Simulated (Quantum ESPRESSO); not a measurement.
# MgO (Periclase): what a setting does to the phonons

Which settings are enough for the phonons of MgO (Periclase)?

Program: Quantum ESPRESSO 7.5. Level of theory: DFT LDA, scalar-relativistic, plane waves, PseudoDojo norm-conserving pseudopotentials. Results are calculated unless marked as measured.

**Measured values to reproduce.**

“Band gap bowing in NixMg1−xO” (2016, pmc:4977526) quotes from earlier work for MgO, rock-salt (unstrained reference value): lattice constant a (cubic lattice constant, quoted from earlier experiment) 4.212 Å [literature experimental value used as input for Vegard's law in the calculations; sample …].

For MgO, rocksalt (wedged single crystal slab, 295 K), “Infrared Optical Properties of Ferropericlase (Mg1-xFexO): Experiment and Theory” (2007, arxiv:0704.2267) gives, by infrared reflectance, oscillator fit: ε∞ (high-frequency dielectric constant) 2.95 ± 0.1; infrared mode (TO phonon at Gamma (T1u)) 396.5 cm⁻¹.

The database entry behind the starting cell differs from later determinations by our own check (about 0.1 % long), so it need not match the best structure at ambient conditions.

## (1) Set-up

The structure is cubic, space group Fm-3m (No. 225). The conventional cell has a = 4.217 Å, b = 4.217 Å, c = 4.217 Å, α = 90.00°, β = 90.00°, γ = 90.00°. Nearest to Mg lie 6 O at 2.11 Å. Nearest to O lie 6 Mg at 2.11 Å. Farther neighbours and most contacts between anions are not listed.

Coordinates:

```cif
data_structure
_symmetry_space_group_name_H-M 'P 1'
_symmetry_Int_Tables_number 1
_cell_length_a 2.9819
_cell_length_b 2.9819
_cell_length_c 2.9819
_cell_angle_alpha 60.000
_cell_angle_beta 60.000
_cell_angle_gamma 60.000
_cell_volume 18.75
loop_
_atom_site_label
_atom_site_type_symbol
_atom_site_fract_x
_atom_site_fract_y
_atom_site_fract_z
_atom_site_occupancy
Mg1 Mg 0.00000 0.00000 0.00000 1
O2 O 0.50000 0.50000 0.50000 1
```

## (2) A first look

A cheap run with smearing and empty bands tells whether the crystal has a gap, which decides between fixed occupations and smearing later on.

The input, probe.in:

```
&control
   calculation = 'scf'
   prefix = 'x'
   outdir = './tmp'
   pseudo_dir = './pseudo'
   tprnfor = .true.
   tstress = .true.
   verbosity = 'high'
/
&system
   ibrav = 0
   nat = 2
   ntyp = 2
   ecutwfc = 84.0
   occupations = 'smearing'
   smearing = 'gaussian'
   degauss = 0.01
/
&electrons
   conv_thr = 1.0d-07
   mixing_beta = 0.7
   electron_maxstep = 100
/
ATOMIC_SPECIES
 Mg     24.3050  Mg.upf
 O      15.9990  O.upf
CELL_PARAMETERS angstrom
    -2.108500000    0.000000000    2.108500000
     0.000000000    2.108500000    2.108500000
    -2.108500000    2.108500000    0.000000000
ATOMIC_POSITIONS crystal
 Mg     0.000000000   0.000000000   0.000000000
 O      0.500000000   0.500000000   0.500000000
K_POINTS automatic
 8 8 8 0 0 0
```

Started as:

```bash
OMP_NUM_THREADS=1 mpirun -n 4 pw.x -nk 4 -in probe.in > probe.out
```

The log of the run:

```text
[banners, grids, parts of the stress and lines that vanish by symmetry left out]
Program PWSCF v.7.5
     Message from routine setup:
     using ibrav=0 with symmetry is DISCOURAGED, use correct ibrav instead
[...]
kinetic-energy cutoff     =      84.0000  Ry
     charge density cutoff     =     336.0000  Ry
     scf convergence threshold =      1.0E-07
[...]
Exchange-correlation= SLA  PW   NOGX NOGC
                           (   1   4   0   0   0   0   0)
[...]
48 Sym. Ops., with inversion, found
[...]
(     0          1          0      )
                  (     0          0          1      )
[...]
(  0.0000000  1.0000000  0.0000000 )
                  ( -0.0000000 -0.0000000  1.0000000 )
[...]
(     1          0         -1      )
                  (     0          0         -1      )
[...]
( -0.0000000 -1.0000000 -0.0000000 )
[...]
(     0          1         -1      )
                  (     0          1          0      )
[...]
( -1.0000000  0.0000000  0.0000000 )
                  (  0.0000000  1.0000000 -0.0000000 )
[...]
number of k points=    29  Gaussian smearing, width (Ry)=  0.0100
[...]
End of self-consistent calculation
[...]
the Fermi energy is    10.1913 ev
!    total energy              =    -151.83405386 Ry
[...]
convergence has been achieved in   7 iterations
[...]
atom    1 type  1   force =    -0.00000000   -0.00000000    0.00000000
     atom    2 type  2   force =     0.00000000    0.00000000   -0.00000000
[...]
Total force =     0.000000     Total SCF correction =     0.000000
[...]
total   stress  (Ry/bohr**3)                   (kbar)     P=      -65.28
[...]
XML data file, charge density, pseudopotentials, collected wavefunctions

   JOB DONE.
```

Run time: 4.4 s. Hardware: 4 MPI ranks of Arm Neoverse N1, shared host.

Read from the output:

| Item | Value |
| --- | --- |
| volume per atom | 9.374 Å³ |
| pressure | -6.528 GPa |
| gap on the k-mesh | 4.655 eV |

A gap of 4.7 eV opens on this mesh, so the crystal is taken as an insulator; the start stands at -6.5 GPa.

## (3) Relaxing the cell and atoms

The harmonic expansion starts where the forces on the atoms vanish, and stress shifts the frequencies, so cell and atoms are relaxed with tight thresholds.

The input, relax.in:

```
&control
   calculation = 'vc-relax'
   prefix = 'x'
   outdir = './tmp'
   pseudo_dir = './pseudo'
   tprnfor = .true.
   tstress = .true.
   forc_conv_thr = 2.0d-05
   etot_conv_thr = 1.0d-07
   nstep = 40
/
&system
   ibrav = 0
   nat = 2
   ntyp = 2
   ecutwfc = 84.0
   occupations = 'fixed'
   nbnd = 10
/
&electrons
   conv_thr = 1.0d-11
   mixing_beta = 0.7
   electron_maxstep = 100
/
&ions
/
&cell
   press_conv_thr = 0.2
/
ATOMIC_SPECIES
 Mg     24.3050  Mg.upf
 O      15.9990  O.upf
CELL_PARAMETERS angstrom
    -2.108500000    0.000000000    2.108500000
     0.000000000    2.108500000    2.108500000
    -2.108500000    2.108500000    0.000000000
ATOMIC_POSITIONS crystal
 Mg     0.000000000   0.000000000   0.000000000
 O      0.500000000   0.500000000   0.500000000
K_POINTS automatic
 10 10 10 0 0 0
```

Started as:

```bash
OMP_NUM_THREADS=1 mpirun -n 4 pw.x -nk 4 -in relax.in > relax.out
```

The log of the run:

```text
[banners, grids, parts of the stress and lines that vanish by symmetry left out]
[banner, memory and clock lines left out]
Program PWSCF v.7.5

[...]
kinetic-energy cutoff     =      84.0000  Ry
     charge density cutoff     =     336.0000  Ry
     scf convergence threshold =      1.0E-11
[...]
energy convergence thresh.=      1.0E-07
     force convergence thresh. =      2.0E-05
     press convergence thresh. =      2.0E-01
     Exchange-correlation= SLA  PW   NOGX NOGC
                           (   1   4   0   0   0   0   0)
[...]
48 Sym. Ops., with inversion, found
[...]
number of k points=    47
[...]
End of self-consistent calculation
[...]
highest occupied, lowest unoccupied level (ev):     7.6476   12.3031
!    total energy              =    -151.83405589 Ry
[...]
convergence has been achieved in  12 iterations
[...]
atom    1 type  1   force =     0.00000000   -0.00000000   -0.00000000
     atom    2 type  2   force =    -0.00000000    0.00000000   -0.00000000
     Total force =     0.000000     Total SCF correction =     0.000000
[...]
total   stress  (Ry/bohr**3)                   (kbar)     P=      -64.92
[...]
number of bfgs steps    =   0
[...]
CELL_PARAMETERS (angstrom)
[...]
ATOMIC_POSITIONS (crystal)
Mg              -0.0000000000       -0.0000000000       -0.0000000000
O                0.5000000000        0.5000000000        0.5000000000
[...]
New effective cutoffs (rho, wfc):  342.59   85.88
[...]
End of self-consistent calculation
[...]
highest occupied, lowest unoccupied level (ev):     8.0627   13.0497
!    total energy              =    -151.83516783 Ry
[...]
convergence has been achieved in   7 iterations
[...]
atom    1 type  1   force =    -0.00000000   -0.00000000   -0.00000000
     atom    2 type  2   force =     0.00000000    0.00000000    0.00000000
     Total force =     0.000000     Total SCF correction =     0.000000
[...]
total   stress  (Ry/bohr**3)                   (kbar)     P=      -12.63
[...]
number of bfgs steps    =   1
[...]
CELL_PARAMETERS (angstrom)
[...]
ATOMIC_POSITIONS (crystal)
Mg               0.0000000000       -0.0000000000        0.0000000000
O                0.5000000000        0.5000000000        0.5000000000
[...]
New effective cutoffs (rho, wfc):  344.40   86.34
[...]
End of self-consistent calculation
[...]
highest occupied, lowest unoccupied level (ev):     8.1630   13.2306
!    total energy              =    -151.83520672 Ry
[...]
convergence has been achieved in   7 iterations
[...]
atom    1 type  1   force =    -0.00000000    0.00000000   -0.00000000
     atom    2 type  2   force =     0.00000000   -0.00000000    0.00000000
     Total force =     0.000000     Total SCF correction =     0.000000
[...]
total   stress  (Ry/bohr**3)                   (kbar)     P=        0.79
[...]
number of bfgs steps    =   2
[...]
CELL_PARAMETERS (angstrom)
[...]
ATOMIC_POSITIONS (crystal)
[...]
New effective cutoffs (rho, wfc):  344.29   86.31
[...]
End of self-consistent calculation
[...]
highest occupied, lowest unoccupied level (ev):     8.1571   13.2199
!    total energy              =    -151.83520688 Ry
[...]
convergence has been achieved in   5 iterations
[...]
atom    1 type  1   force =     0.00000000    0.00000000    0.00000000
     atom    2 type  2   force =    -0.00000000    0.00000000   -0.00000000
     Total force =     0.000000     Total SCF correction =     0.000000
[...]
total   stress  (Ry/bohr**3)                   (kbar)     P=       -0.01
[...]
number of bfgs steps    =   3
[...]
small trust_radius: resetting bfgs history
[...]
CELL_PARAMETERS (angstrom)
[...]
ATOMIC_POSITIONS (crystal)
[...]
New effective cutoffs (rho, wfc):  344.29   86.31
[...]
End of self-consistent calculation
[...]
highest occupied, lowest unoccupied level (ev):     8.1571   13.2200
!    total energy              =    -151.83520688 Ry
[...]
convergence has been achieved in   1 iterations
[...]
atom    1 type  1   force =    -0.00000000   -0.00000000   -0.00000000
     atom    2 type  2   force =     0.00000000    0.00000000    0.00000000
     Total force =     0.000000     Total SCF correction =     0.000000
[...]
total   stress  (Ry/bohr**3)                   (kbar)     P=        0.00
[...]
bfgs converged in   5 scf cycles and   4 bfgs steps
[...]
End of BFGS Geometry Optimization
     Final enthalpy           =    -151.8352068751 Ry
     File ./tmp/x.bfgs deleted, as requested
[...]
CELL_PARAMETERS (angstrom)
[...]
ATOMIC_POSITIONS (crystal)
Mg               0.0000000000       -0.0000000000        0.0000000000
O                0.5000000000        0.5000000000        0.5000000000
[...]
Final scf calculation at the relaxed structure.
[...]
kinetic-energy cutoff     =      84.0000  Ry
     charge density cutoff     =     336.0000  Ry
     scf convergence threshold =      1.0E-13
[...]
press convergence thresh. =      2.0E-01
     Exchange-correlation= SLA  PW   NOGX NOGC
                           (   1   4   0   0   0   0   0)
[...]
48 Sym. Ops., with inversion, found
[...]
number of k points=    47
[...]
End of self-consistent calculation
[...]
highest occupied, lowest unoccupied level (ev):     8.1572   13.2199
!    total energy              =    -151.83519197 Ry
[...]
convergence has been achieved in  12 iterations
[...]
atom    1 type  1   force =     0.00000000    0.00000000    0.00000000
     atom    2 type  2   force =     0.00000000    0.00000000    0.00000000
     Total force =     0.000000     Total SCF correction =     0.000000
[...]
total   stress  (Ry/bohr**3)                   (kbar)     P=       -0.46
[...]
XML data file, charge density, pseudopotentials, collected wavefunctions
```

Run time: 31 s. Hardware: 4 MPI ranks; 2 min of CPU time.

Relaxation path:

| step | energy less that of the first step (eV) | largest force (eV/Å) | pressure (GPa) | volume (Å³) |
| --- | --- | --- | --- | --- |
| 1 | 0.0000 | 0.0000 | -6.49 | 18.75 |
| 2 | -0.0151 | 0.0000 | -1.26 | 18.13 |
| 3 | -0.0157 | 0.0000 | 0.08 | 17.99 |
| 4 | -0.0157 | 0.0000 | 0.00 | 18.00 |
| 5 | -0.0157 | 0.0000 | 0.00 | 18.00 |
| 6 | -0.0155 | 0.0000 | -0.05 | 18.00 |

| conventional cell, symmetrised | before | after | change |
| --- | --- | --- | --- |
| a (Å) | 4.217 | 4.160 | -1.3 % |
| b (Å) | 4.217 | 4.160 | -1.3 % |
| c (Å) | 4.217 | 4.160 | -1.3 % |
| volume (Å³/atom) | 9.37 | 9.00 | -4.0 % |

Final coordinates:

```cif
data_structure
_symmetry_space_group_name_H-M 'P 1'
_symmetry_Int_Tables_number 1
_cell_length_a 2.9417
_cell_length_b 2.9417
_cell_length_c 2.9417
_cell_angle_alpha 60.000
_cell_angle_beta 60.000
_cell_angle_gamma 60.000
_cell_volume 18.00
loop_
_atom_site_label
_atom_site_type_symbol
_atom_site_fract_x
_atom_site_fract_y
_atom_site_fract_z
_atom_site_occupancy
Mg1 Mg 0.00000 0.00000 0.00000 1
O2 O 0.50000 0.50000 0.50000 1
```

The last row of the table of steps is pw.x's closing run on a basis chosen anew for the final cell, so its energy can jump.

This step gave:

- volume per atom: 9.000 Å³
- pressure: -0.04600 GPa
- gap on the k-mesh: 5.063 eV

The volume changes by -4.0 % from the cell with which this run began.

## (4) Self-consistent run for the response

The response is built on this ground state, so it is converged far tighter than an energy would need. With a gap, occupations are fixed, which also allows the response to an electric field.

The input, scf.in:

```
&control
   calculation = 'scf'
   prefix = 'x'
   outdir = './tmp'
   pseudo_dir = './pseudo'
   tprnfor = .true.
   tstress = .true.
/
&system
   ibrav = 0
   nat = 2
   ntyp = 2
   ecutwfc = 84.0
   occupations = 'fixed'
   nbnd = 10
/
&electrons
   conv_thr = 1.0d-12
   mixing_beta = 0.7
   electron_maxstep = 100
/
ATOMIC_SPECIES
 Mg     24.3050  Mg.upf
 O      15.9990  O.upf
CELL_PARAMETERS angstrom
    -2.080091125    0.000000000    2.080091125
     0.000000000    2.080091125    2.080091125
    -2.080091125    2.080091125    0.000000000
ATOMIC_POSITIONS crystal
 Mg     0.000000000   0.000000000   0.000000000
 O      0.500000000   0.500000000   0.500000000
K_POINTS automatic
 12 12 12 0 0 0
```

Started as:

```bash
OMP_NUM_THREADS=1 mpirun -n 4 pw.x -nk 4 -in scf.in > scf.out
```

The log of the run:

```text
[banners, grids, parts of the stress and lines that vanish by symmetry left out]
[banner, memory and clock lines left out]
Program PWSCF v.7.5

[...]
kinetic-energy cutoff     =      84.0000  Ry
     charge density cutoff     =     336.0000  Ry
     scf convergence threshold =      1.0E-12
[...]
Exchange-correlation= SLA  PW   NOGX NOGC
                           (   1   4   0   0   0   0   0)
[...]
48 Sym. Ops., with inversion, found
[...]
number of k points=    72
[...]
End of self-consistent calculation
[...]
highest occupied, lowest unoccupied level (ev):     8.1572   13.2199
!    total energy              =    -151.83519227 Ry
[...]
convergence has been achieved in  16 iterations
[...]
atom    1 type  1   force =    -0.00000000   -0.00000000    0.00000000
     atom    2 type  2   force =     0.00000000   -0.00000000   -0.00000000
     Total force =     0.000000     Total SCF correction =     0.000000
[...]
total   stress  (Ry/bohr**3)                   (kbar)     P=       -0.46
[...]
XML data file, charge density, pseudopotentials, collected wavefunctions
```

Elapsed: 15 s, on 4 MPI ranks.

The cell stands at -0.046 GPa, close enough for phonons.

[end of part 1 of 8]

[Host names and launcher messages were left out of these logs when they were recorded.]

[Logs are printed without paths, hosts, clocks, repeated set-up lines and the standing remarks that a program may print on its own settings, such as how far it seeks lower states.]

[Hosts, paths, dates, database ids (printed as entryN), source tags and the programs' standing remarks are cut or masked in the printed files.]
